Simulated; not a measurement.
# Thermal amplitudes and Debye–Waller factors in BAs at 300 K from the self force constants

Before I use computed displacement factors of boron arsenide in an X-ray refinement, I want to know whether their size makes sense. A phonon calculation sums them over the whole spectrum. Here I use one number per atom, the force constant that pulls it back when it alone is displaced, and see how much of the amplitude that number fixes.

## From the spectrum to one force constant

In the zincblende structure both sites have tetrahedral symmetry, so the mean-square displacement $U=\langle u^2\rangle$ is the same along every direction. For harmonic motion

$$U=\frac{\hbar}{2M}\left\langle\frac{\coth(\hbar\omega/2k_BT)}{\omega}\right\rangle,$$

where the average runs over the spectrum projected on that atom. The self force constant gives the second moment of the same spectrum exactly:

$$\Phi=M\langle\omega^2\rangle .$$

The shape of the spectrum has to be assumed.

**Einstein.** I hold the neighbours fixed, so that all weight sits at $\omega_E^2=\Phi/M$. The function being averaged is convex in $\omega^2$, so spreading the spectrum at fixed $\langle\omega^2\rangle$ can only raise $U$. The Einstein value is therefore a lower bound.

**Debye.** I let the neighbours move, with a spectrum $\propto\omega^2$ up to a cutoff $\omega_D$. Then $\langle\omega^2\rangle=\tfrac35\omega_D^2$, so $\omega_D^2=\tfrac53\Phi/M$. With $\Theta_D=\hbar\omega_D/k_B$ and $x=\Theta_D/T$,

$$U_D=\frac{3\hbar^2T}{Mk_B\Theta_D^2}\left[\phi(x)+\frac x4\right],\qquad \phi(x)=\frac1x\int_0^x\frac{t\,dt}{e^t-1}.$$

The prefactor equals $\tfrac95k_BT/\Phi$, which is the classical result. The mass enters only through the bracket, which is the quantum correction.

## Inputs

The force constants come from a linear-response calculation in the local density approximation (LDA). Its starting structure was taken from the Crystallography Open Database.

| quantity | symbol | value | unit | origin |
| --- | --- | --- | --- | --- |
| temperature | $T$ | 300 | K | chosen condition |
| sin θ/λ of a reflection | $\sin\theta/\lambda$ | 0.3 | 1/Å | chosen condition |
| shortest interatomic distance | $d$ | 2.049 | Å | computed [1] |
| highest frequency of the computed spectrum | $\tilde\nu_{\max}$ | 740.7 | cm⁻¹ | computed [1] |
| geometric mean frequency of the spectrum | $\tilde\nu_{\log}$ | 368.4 | cm⁻¹ | computed [1] |
| mass of As | $M_{\rm As}$ | 74.922 | u | tabulated atomic mass (natural abundance) |
| self force constant of As, a third of the trace | $\Phi_{\rm As}$ | 20.06 | eV/Å² | computed [1] |
| mass of B | $M_{\rm B}$ | 10.810 | u | tabulated atomic mass (natural abundance) |
| self force constant of B, a third of the trace | $\Phi_{\rm B}$ | 17.20 | eV/Å² | computed [1] |

[1] Computed: unnamed code, DFT LDA, scalar-relativistic, plane waves, PAW; PAW set soft_1.

Constants: $\hbar$ = 1.0546×10⁻³⁴ J s; $k_B$ = 1.3806×10⁻²³ J/K; $u$ = 1.6605×10⁻²⁷ kg; $e$ = 1.6022×10⁻¹⁹ C.

The runs behind the computed values (settings):

| task | program | k mesh | q mesh or supercell | cutoff | occupations | volume an atom (Å³) | gap on the mesh (eV) |
| --- | --- | --- | --- | --- | --- | --- | --- |
| phonons by linear response | unnamed code | 12×12×12 | 6×6×6 | 420 eV | fixed | 13.242 | 1.11 |

## Arsenic

The factor $10^{20}$ converts Å⁻² to m⁻² in the force constant, and later m² to Å² in the amplitude.

$$\Theta_E=\frac{\hbar}{k_B}\sqrt{\frac{\Phi_{\rm As}}{M_{\rm As}}}=7.639\times10^{-12}\sqrt{\frac{321.4}{1.244\times10^{-25}}}=388.3\ \text{K}$$

$$U_E=\frac{\hbar^2}{2M_{\rm As}k_B\Theta_E}\coth\frac{\Theta_E}{2T}=\frac{(1.0546\times10^{-34})^2}{1.334\times10^{-45}}\times1.755\times10^{20}=0.00146\ \text{Å}^2$$

For the Debye shape,

$$x=\sqrt{\tfrac53}\,\frac{388.3}{300}=1.671 .$$

This is small enough for the series of the bracket:

$$\phi+\frac x4\approx1+\frac{1.671^2}{36}-\frac{1.671^4}{3600}=1.075$$

$$U_D=\frac{3\hbar^2}{M_{\rm As}k_BTx^2}\times1.075=\frac{3(1.0546\times10^{-34})^2}{1.439\times10^{-45}}\times1.075\times10^{20}=0.00249\ \text{Å}^2$$

Arsenic is nearly classical at room temperature.

## Boron

$$\Theta_E=7.639\times10^{-12}\sqrt{\frac{275.6}{1.795\times10^{-26}}}=946.5\ \text{K}$$

$$U_E=\frac{(1.0546\times10^{-34})^2}{4.691\times10^{-46}}\times1.089\times10^{20}=0.00258\ \text{Å}^2$$

$$x=\sqrt{\tfrac53}\,\frac{946.5}{300}=4.073$$

The short series is no longer good enough here, so I integrate by Simpson's rule with eight intervals. The integral is a third of the step, 0.5091, times the weighted sum of the integrand.

Integrand t/(eᵗ − 1) at 9 even points from 0 to the upper limit (arithmetic):

| t | integrand | Simpson weight |
| --- | --- | --- |
| 0 | 1.000 | 1 |
| 0.5091 | 0.7669 | 4 |
| 1.018 | 0.5758 | 2 |
| 1.527 | 0.4236 | 4 |
| 2.037 | 0.3056 | 2 |
| 2.546 | 0.2166 | 4 |
| 3.055 | 0.1511 | 2 |
| 3.564 | 0.1039 | 4 |
| 4.073 | 0.07055 | 1 |

This gives $I=1.558$, and then

$$\phi+\frac x4=\frac{1.558}{4.073}+\frac{4.073}{4}=1.401$$

$$U_D=\frac{3(1.0546\times10^{-34})^2}{1.233\times10^{-45}}\times1.401\times10^{20}=0.00379\ \text{Å}^2$$

Boron moves more than arsenic by the ratio $0.00379/0.00249\approx1.5$. The softer self constant accounts for a factor $20.06/17.20=1.17$, and the quantum bracket for $1.401/1.075=1.30$. More than two thirds of boron's bracket is the zero-point term $x/4$.

## What diffraction sees

For arsenic, in the Debye estimate,

$$B=8\pi^2U_D=8\pi^2\times0.00249=0.197\ \text{Å}^2 .$$

Boron's $B$ is larger in the same ratio as its amplitude, so about 0.3 Å². An atom's scattering amplitude is damped by $\exp[-B(\sin\theta/\lambda)^2]$. Arsenic dominates the X-ray scattering, so I give all atoms its $B$ and square the amplitude to get the intensity factor:

$$e^{-2W}=\exp(-2\times0.197\times0.3^2)=0.965$$

At this reflection thermal motion removes only a few per cent of the intensity.

To see whether the displacements are small, I compare arsenic's three-dimensional amplitude with the bond length:

$$\frac{\sqrt{3U_D}}{d}=\frac{\sqrt{3\times0.00249}}{2.049}=0.042$$

That is small enough for a harmonic treatment to be a reasonable start.

## Against the full spectrum

| quantity | model | reference value | unit | model less reference |
| --- | --- | --- | --- | --- |
| Einstein amplitude of As, against the sum over the full harmonic spectrum (a third of the trace of U) | 0.00146 | 0.00293 (a) | Å² | −0.00147 (−50 %) |
| Debye amplitude of As, against the same | 0.00249 | 0.00293 (a) | Å² | −4.40×10⁻⁴ (−15.0 %) |
| Einstein amplitude of B, against the sum over the full harmonic spectrum (a third of the trace of U) | 0.00258 | 0.00414 (a) | Å² | −0.00156 (−38 %) |
| Debye amplitude of B, against the same | 0.00379 | 0.00414 (a) | Å² | −3.5×10⁻⁴ (−8.5 %) |

(a) Full calculation, as in [1].

The reference is a computed harmonic sum, not a measurement. It rests on the same computed forces as my estimate, so the comparison tests the assumed spectral shape and says nothing about the LDA forces themselves.

The Einstein values are low by 50 % for arsenic and 38 % for boron. Fixed neighbours exclude the long acoustic waves, in which neighbours move together at little cost in energy. The Debye shape restores most of this, but stays 15 % low for arsenic and 8.5 % low for boron. Both projected spectra have more weight at low frequency than a Debye spectrum with the same second moment.

For arsenic I can argue where this comes from. In a zone-centre optical vibration the centre of mass is at rest, which gives arsenic a share $M_{\rm B}/(M_{\rm As}+M_{\rm B})$ of the mode's weight, about one eighth. The optical modes of BAs form a narrow group far above the acoustic ones. The top of the spectrum, 740.7 cm⁻¹, corresponds to roughly 1100 K, and its square is some seven times $\Theta_E^2$ of arsenic. Over the whole computed spectrum arsenic's optical share is only roughly half as large as at the zone centre, yet it still supplies about 40 % of $\Phi_{\rm As}$ while adding very little to the amplitude. The self constant thus makes arsenic look stiffer than the acoustic modes that actually move it. Taken alone this would more than cover the 15 %. In the full calculation the acoustic modes bunch around 190 and 280 cm⁻¹, which leaves them less spread out than a Debye shape and takes part of it back.

Boron's smaller miss is no sign of a better model. Its Debye cutoff lies near 1200 K, above the highest mode of the crystal, and the Debye shape also fills the gap between acoustic and optical modes. The final number is closer than the spectrum behind it.

The reference is itself somewhat low. Its finite mesh misses part of the longest waves, and since $\omega^{-2}$ cancels the $q^2$ of the mode count, the missing part shrinks only in proportion to the mesh spacing. The true harmonic shortfall of my estimate is therefore a little larger than the table shows.

So the computed amplitudes, about 0.003 Å² for arsenic and 0.004 Å² for boron, pass the check: they lie above the Einstein bounds and modestly above the Debye estimates.

## Where the estimate holds

The Debye formula serves for bulk, well-ordered BAs around room temperature, to the accuracy found above. With rising temperature the bracket tends to 1 and $U$ grows linearly with $T$, until thermal expansion and anharmonicity make it grow faster. On cooling, the zero-point term takes over and $U$ levels off. The small thermal part that remains then depends on the sound velocities, which $\Phi$ does not fix.

In very small crystals the longest waves are cut off, and surface atoms, with fewer neighbours, need their own force constants. Heavy doping or many defects add static displacements, which a refinement counts in $B$ although they are not thermal. Near a lattice instability a single soft branch would dominate $\langle\omega^{-2}\rangle$, and the second moment would give almost no warning of it.

Measured cost of this study's runs, whether or not they are used above (LDA, BAs, 2 atoms, cutoff 420 eV), all on 4 threads of Arm Neoverse V2, shared host:

| run | k-mesh | q-mesh | wall time |
| --- | --- | --- | --- |
| cell relaxation | 10×10×10 | – | 2.8 s |
| cell relaxation | 12×12×12 | – | 2.6 s |
| DFPT phonons | 12×12×12 | 6×6×6 | 5.7 min |
